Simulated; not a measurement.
# AlN (P6_3mc): phonons and vibrational spectra, part 2 of 2

How does AlN (P6_3mc) vibrate, and is this structure a minimum?

DFT PBE, scalar-relativistic, plane waves, PAW.

So far: Starting point; Relaxation. The relaxed cell has a = 3.130, c = 5.018 Å (conventional setting).

The database entry behind the starting cell differs from later determinations by our own check (inner coordinate u about 0.002 short), so it need not match the best structure at ambient conditions.

### Step 3. Relaxing to small forces for the phonons

Phonons need a cell at rest on their own settings, so the relaxation is repeated with tight tolerances on forces and stress, using the mesh and the filling of the phonon run that follows.

Contents of input.yaml:

```yaml
crystal:
  lattice:
    - [3.1302373118, 0.0, 0.0]
    - [-1.5651186559, 2.7108650319, 0.0]
    - [0.0, 0.0, 5.0179768918]
  atoms:
    - { symbol: Al, position: [0.3333333333, 0.6666666667, -0.0007695063] }
    - { symbol: Al, position: [0.6666666667, 0.3333333333, 0.4992304937] }
    - { symbol: "N", position: [0.3333333333, 0.6666666667, 0.3807695063] }
    - { symbol: "N", position: [0.6666666667, 0.3333333333, 0.8807695063] }
kpoints:
  mp_grid: { grid: [9, 9, 4] }
hamiltonian:
  xc: pbe
scf:
  occupations: { method: fixed }
output:
  forces: true
  stress: true
  eigenvalues: true
relax:
  adjacent_minimum: "off"
  f_tol: 0.001
  max_steps: 60
  cell: { stress_tol: 0.01 }
```

Started as:

```sh
$ dft run input.yaml --threads 4 --pin off --max-ram 7168MiB --backend cpu --events-out ev --progress --plain --runs-dir out
```

Numbers of over 12 decimals in the logs are rounded to 6 here.

The program printed:

```text
[...]
Crystal: 4 atoms, lattice volume = 42.581 Å³
Basis set: ecut = 420 eV, 833 PW (Γ), exchange–correlation on 48×48×72 points (8 copies of the dense FFT grid, shifted against one another)
Bands: 12, of which v1, the nominal top of the filled ones, is band 8 counted from 1 (7 counted from 0)
Symmetry: 12 space group operations
[...]
k-points: 36 of 324 (time reversal used)
[...]
--- Relaxed structure (1 steps of the walk, 1 accepted, 1 SCFs on fresh bases) ---
[...]
cell:  # Å, volume = 42.5808 Å³
    - [3.130237, 0.0, 0.0]
    - [-1.565119, 2.710865, 0.0]
    - [0.0, 0.0, 5.0179768918]
  atoms:
    - { symbol: Al, position: [0.333333, 0.666667, -0.0007695063] }
    - { symbol: Al, position: [0.666667, 0.333333, 0.4992304937] }
    - { symbol: N, position: [0.333333, 0.666667, 0.3807695063] }
    - { symbol: N, position: [0.666667, 0.333333, 0.8807695063] }
[key lines of the parts left out:]
SCF converged after 7 iterations
Free energy (F): -1848.507863 eV
Fermi energy:    6.943300 eV
P = ⅓ Tr σ = 0.0029 GPa (0.029 kbar)
```

Elapsed: 1.2 s, on 4 threads of Arm Neoverse V2, shared host; peak memory 0.31 GiB; 4.2 s of CPU time.

Little changed from the start: no atom moved by 0.005 Å and no cell edge by 0.1 %.

The largest force component left is 0.082 meV/Å and the pressure is 0.003 GPa, within the tolerances set. The cell now holds 10.65 Å³/atom.

### Step 4. Zone-centre response

The zone centre is the only wavevector solved here; it holds the modes that light can see, as far as symmetry allows. The response to a homogeneous field gives the Born charges and the dielectric tensor.

Changes to input.yaml since step 3:

```diff
@@ -17,9 +17,6 @@
 output:
-  forces: true
-  stress: true
   eigenvalues: true
-relax:
-  adjacent_minimum: "off"
-  f_tol: 0.001
-  max_steps: 60
-  cell: { stress_tol: 0.01 }
+phonons:
+  method: dfpt
+  dielectric: true
+  rigid_motions: translations
```

The program printed:

```text
[...]
Crystal: 4 atoms, lattice volume = 42.581 Å³
Basis set: ecut = 420 eV, 833 PW (Γ), exchange–correlation on 48×48×72 points (8 copies of the dense FFT grid, shifted against one another)
Bands: 12, of which v1, the nominal top of the filled ones, is band 8 counted from 1 (7 counted from 0)
Symmetry: 12 space group operations
k-points: 95 of 324 (irreducible under 2 space group operations, time reversal used)
[...]
SCF iter   1: F=—  HF=-1848.507465 eV  |F-HF|=—  |Δ(HF+E_count)|=         —  Δρ=8.13e-4  dr2=1.31e-4  ethr=1.77e-3  ⟨swp⟩=4.9  Hψ=6297  notcnv=0  defer=174
[...]
SCF iter   6: F=-1848.507863 eV  HF=-1848.507863 eV  |F-HF|=2.21e-11  |Δ(HF+E_count)|=   4.53e-9  Δρ=3.59e-7  dr2=3.14e-11  ethr=1.00e-12  ⟨swp⟩=5.4  Hψ=7275  notcnv=0
SCF 1 converged in 6 iterations: F = -1848.507863 eV  dr2 = 3.14e-11
[...]
NSCF: frozen V_eff on 4 k-points
DFPT response loops at Γ: preconditioner auto → none (the input reference at scf.mixing.eps_inf says where Resta's filter doesn't serve); β = 0.50; Broyden in place of MSR1
── the response to a field inside a basis, on 10×10×4 k-points: an SCF that follows is theirs, and a resumed run solves both again ──
Bands: 9, of which v1, the nominal top of the filled ones, is band 8 counted from 1 (7 counted from 0)
k-points: 60 of 400 (irreducible under 4 space group operations, time reversal used)
[...]
Eigensolver: Dense (60 Hₖ)
SCF iter   1: F=—  HF=-1848.511085 eV  |F-HF|=—  |Δ(HF+E_count)|=         —  Δρ=4.00e-4  dr2=9.89e-6  ethr=1.00e-1
[...]
SCF iter   4: F=-1848.511105 eV  HF=-1848.511105 eV  |F-HF|=5.00e-9  |Δ(HF+E_count)|=   5.83e-7  Δρ=5.84e-6  dr2=3.92e-9  ethr=4.07e-9
SCF 1 converged in 4 iterations: F = -1848.511105 eV  dr2 = 3.92e-9
[...]
WARN: field response: ε∞ stands inside a basis, on 10×10×4 points; the force constants stand on the 9×9×4 k-mesh, whose period is 12.37 times the interband length at k = (0.0000, 0.0000, 0.0000), direct gap 4.034 eV, under 14: take them and everything formed from them as unconverged, and compare with a denser kpoints.mp_grid
SCF converged after 6 iterations
Free energy (F): -1848.507863 eV
[...]
Internal energy: -1848.507863 eV  (E = F + TS)
E sigma→0 (E₀):  -1848.507863 eV
Fermi energy:    6.943301 eV
[...]
--- Band table (eV; the first three rows and the last of 95) ---
  k-point 0: bands = [... 4 lower, 6.1010, 6.7404, 6.7404, 6.9433, 10.9771, 13.4565, 17.3963, 17.9787]
  k-point 1: bands = [... 4 lower, 6.1897, 6.1897, 6.6422, 6.6422, 11.9475, 13.5704, 17.0662, 17.9508]
  k-point 2: bands = [... 4 lower, 6.4116, 6.4116, 6.4116, 6.4116, 13.2500, 13.2500, 17.1192, 17.1192]
  k-point 94: bands = [... 4 lower, 4.4435, 4.4435, 5.8747, 5.8747, 13.4380, 13.4380, 16.1644, 16.1644]
--- Phonons (Γ-DFPT): 4 representative perturbations + reference, on 95 of 324 k-points (Σ response iterations 12) ---
  k mesh reduced under 2 symmetry operations, with k and −k counted as one. Each operation leaves every solved perturbation unchanged. A smaller set is not considered because the run solves the response to a homogeneous field
  ASR residual: 1.523e-3 → 0.000e0 eV/Å²; symmetrization residual: 3.420e-4 eV/Å²
  ASR residual per site (eV/Å²): 1.52e-3 1.52e-3 2.32e-4 2.32e-4
  Γ frequencies (cm⁻¹): 0.00 0.00 0.00 236.55 236.55 535.48 593.62 635.06 635.06 647.85 647.85 704.62
  ε∞ (high-frequency dielectric tensor):
        4.475617     0.000000    -0.000000
        0.000000     4.475617     0.000000
       -0.000000     0.000000     4.696910
  ε⁰ (static dielectric tensor: ions relaxed, cell fixed):
        8.295406    -0.000000     0.000000
       -0.000000     8.295406     0.000000
        0.000000     0.000000     9.836932
  ε⁰ − ε∞ (ionic part):
        3.819788    -0.000000     0.000000
       -0.000000     3.819788     0.000000
        0.000000     0.000000     5.140022
  softest optical mode at Γ: 236.55 cm⁻¹; the repairs (sum rule, projections) moved no ω² at Γ by more than (9.75 cm⁻¹)²
  Born effective charges Z* (e; rows j = field, columns β = displacement):
    site 0:
         2.52901    0.00000   -0.00000
        -0.00000    2.52901    0.00000
        -0.00000    0.00000    2.68812
    site 1:
         2.52901    0.00000   -0.00000
        -0.00000    2.52901    0.00000
        -0.00000    0.00000    2.68812
    site 2:
        -2.52901    0.00000    0.00000
         0.00000   -2.52901   -0.00000
         0.00000   -0.00000   -2.68812
    site 3:
        -2.52901   -0.00000    0.00000
        -0.00000   -2.52901   -0.00000
         0.00000   -0.00000   -2.68812
  Z* charge neutrality: 8.859e-4 e pre-enforcement
  solved inside a basis spanned on kpoints, on 10×10×4 k-points, its susceptibility summed on 12×12×6: ε∞ is read to err by 1.6e-2, Z* by 1.2e-2 e (field_mesh: kpoints solves on kpoints); Z* is corrected for what the basis lacks
  optical modes at Γ without the LO–TO term, one row a degenerate level:
      ω (cm⁻¹)  modes    IR ((D/Å)²/amu)
        236.55      2             0.0000
        535.48      1             0.0000
        593.62      1            36.1609
        635.06      2             0.0000
        647.85      2            64.0138
        704.62      1             0.0000
  optical modes at Γ + LO–TO along q̂ = [1.0000, 0.0000, 0.0000]:
      ω (cm⁻¹)  modes    IR ((D/Å)²/amu)
        236.55      2             0.0000
        535.48      1             0.0000
        593.62      1            36.1609
        635.06      2             0.0000
        647.85      1            32.0069
        704.62      1             0.0000
        882.00      1            32.0069
  optical modes at Γ + LO–TO along q̂ = [0.0000, 1.0000, 0.0000]:
      ω (cm⁻¹)  modes    IR ((D/Å)²/amu)
        236.55      2             0.0000
        535.48      1             0.0000
        593.62      1            36.1609
        635.06      2             0.0000
        647.85      1            32.0069
        704.62      1             0.0000
        882.00      1            32.0069
  optical modes at Γ + LO–TO along q̂ = [0.0000, 0.0000, 1.0000]:
      ω (cm⁻¹)  modes    IR ((D/Å)²/amu)
        236.55      2             0.0000
        535.48      1             0.0000
        635.06      2             0.0000
        647.85      2            64.0138
        704.62      1             0.0000
        859.08      1            36.1609
```

The job ended after 14 s (4 threads; peak memory 0.5 GiB).

Numbers from this step:

| Quantity | Value |
| --- | --- |
| sum-rule residual before enforcement | 0.001523 eV/Å² |
| miss of the charge sum rule | 8.86e-4 e |
| estimated error of the dielectric tensor | 0.01589 |
| estimated error of the Born charges | 0.01228 e |
| point group | 6mm |
| highest optical mode at the zone centre (no LO-TO term) | 704.6 cm⁻¹ |
| lowest optical zone-centre mode | 236.6 cm⁻¹ |
| mean high-frequency dielectric constant | 4.549 |
| largest Born charge (third of the trace) | 2.582 e |
| mean static dielectric constant | 8.809 |
| top of the zone-centre spectrum with the field | 882 cm⁻¹ |

Without the LO-TO term. Patterns of degenerate modes are one choice out of their space. Modes at Γ, with each element's share of the kinetic energy:

| mode | frequency (cm⁻¹) | symmetry | Al % | N % |
| --- | --- | --- | --- | --- |
| 1 | 0.0 | acoustic | 66 | 34 |
| 2 | 0.0 | acoustic | 66 | 34 |
| 3 | 0.0 | acoustic | 66 | 34 |
| 4 | 236.6 | E2 | 71 | 29 |
| 5 | 236.6 | E2 | 71 | 29 |
| 6 | 535.5 | B1 | 100 | 0 |
| 7 | 593.6 | A1 | 34 | 66 |
| 8 | 635.1 | E2 | 29 | 71 |
| 9 | 635.1 | E2 | 29 | 71 |
| 10 | 647.9 | E1 | 34 | 66 |
| 11 | 647.9 | E1 | 34 | 66 |
| 12 | 704.6 | B1 | 0 | 100 |

Displacements in mode 4 (236.6 cm⁻¹), the largest set to 1:
```
Al1  0.00 -1.00  0.00
Al2  0.00  1.00  0.00
N3   0.00  0.88  0.00
N4   0.00 -0.88  0.00
```

Displacements in mode 11 (647.9 cm⁻¹), the largest set to 1:
```
Al1 -0.01 -0.52  0.00
Al2 -0.01 -0.52  0.00
N3   0.02  1.00  0.00
N4   0.02  1.00  0.00
```

Optical modes at the zone centre, without and with the macroscopic field of the longitudinal modes; each column is sorted by frequency, so a row need not hold one and the same mode. Modes with and without the field, by row:

| rank among optical modes | no field (cm⁻¹) | q along (1, 0, 0) (cm⁻¹) | q along (0, 0, 1) (cm⁻¹) |
| --- | --- | --- | --- |
| 1 | 236.6 | 236.6 | 236.6 |
| 2 | 236.6 | 236.6 | 236.6 |
| 3 | 535.5 | 535.5 | 535.5 |
| 4 | 593.6 | 593.6 | 635.1 |
| 5 | 635.1 | 635.1 | 635.1 |
| 6 | 635.1 | 635.1 | 647.9 |
| 7 | 647.9 | 647.9 | 647.9 |
| 8 | 647.9 | 704.6 | 704.6 |
| 9 | 704.6 | 882 | 859.1 |

Born charge (rows field, columns displacement) (e), principal values of the symmetric part by kind of site:

| atom | atoms with these values | low | middle | high | mean |
| --- | --- | --- | --- | --- | --- |
| Al1 | 2 | 2.53 | 2.53 | 2.69 | 2.58 |
| N3 | 2 | -2.69 | -2.53 | -2.53 | -2.58 |

In full for Al1:

```
2.53 0.00 0.00
0.00 2.53 0.00
0.00 0.00 2.69
```

High-frequency dielectric tensor:

```
4.48 0.00 0.00
0.00 4.48 0.00
0.00 0.00 4.70
```

Static dielectric tensor (ions relaxed, fixed cell):

```
8.30 0.00 0.00
0.00 8.30 0.00
0.00 0.00 9.84
```

Transverse modes. Infrared lines, with heights relative to the strongest:

| position (cm⁻¹) | label | relative intensity |
| --- | --- | --- |
| 236 | E2 | 0.0 |
| 536 | B1 | 0.0 |
| 594 | A1 | 56 |
| 635 | E2 | 0.0 |
| 648 | E1 | 100 |
| 705 | B1 | 0.0 |

Before it was imposed, the acoustic sum rule was missed by 0.0015 eV/Å² and the charge sum rule by 8.9e-4 e. Small misses are needed for a sound result but don't prove that mesh and cutoff are converged. The lowest optical mode is real, 237 cm⁻¹.

The log warns of the k mesh: “the force constants stand on the 9×9×4 k-mesh, whose period is 12.37 times the interband length at k = (0.0000, 0.0000, 0.0000), direct gap 4.034 eV, under 14: take them and everything formed from them as unconverged”.

### Step 5. Outcome

- space group after relaxation (within 0.01 Å): P6_3mc
- volume per atom: 10.6 Å³
- gap on the k-mesh: 4.03 eV
- highest optical mode at the zone centre (no LO-TO term): 705 cm⁻¹
- top of the zone-centre spectrum with the field: 882 cm⁻¹
- lowest optical zone-centre mode: 237 cm⁻¹
- mean high-frequency dielectric constant: 4.55
- mean static dielectric constant: 8.81
- largest Born charge (third of the trace): 2.58 e
- imaginary modes at Γ (the only wavevector solved): none

What this shows: The structure is stable against zone-centre distortions, since no mode there is imaginary; other wavevectors were not solved, so zone-boundary instabilities are untested. Without the field, the optical modes at Γ span 237 to 705 cm⁻¹. No dispersion was computed. The highest mode in this list at Γ, 704.6 cm⁻¹, is mostly motion of N (100 % of the kinetic energy). With the macroscopic field of the longitudinal modes the top of the zone-centre spectrum lies at 882 cm⁻¹, against 705 cm⁻¹ without it. Lattice motion raises the mean dielectric constant from 4.549 to 8.809. The strongest infrared line is at 648 cm⁻¹. With the field response the log warns that the k mesh is coarse for the force constants too, so the frequencies may not be converged. These are harmonic frequencies at zero temperature: anharmonic shifts, linewidths and thermal expansion are left out.

[Logs are printed without paths, hosts, clocks, repeated set-up lines and the standing remarks that a program may print on its own settings, such as how far it seeks lower states.]

[Hosts, paths, dates, database ids (printed as entryN), source tags and the programs' standing remarks are cut or masked in the printed files.]
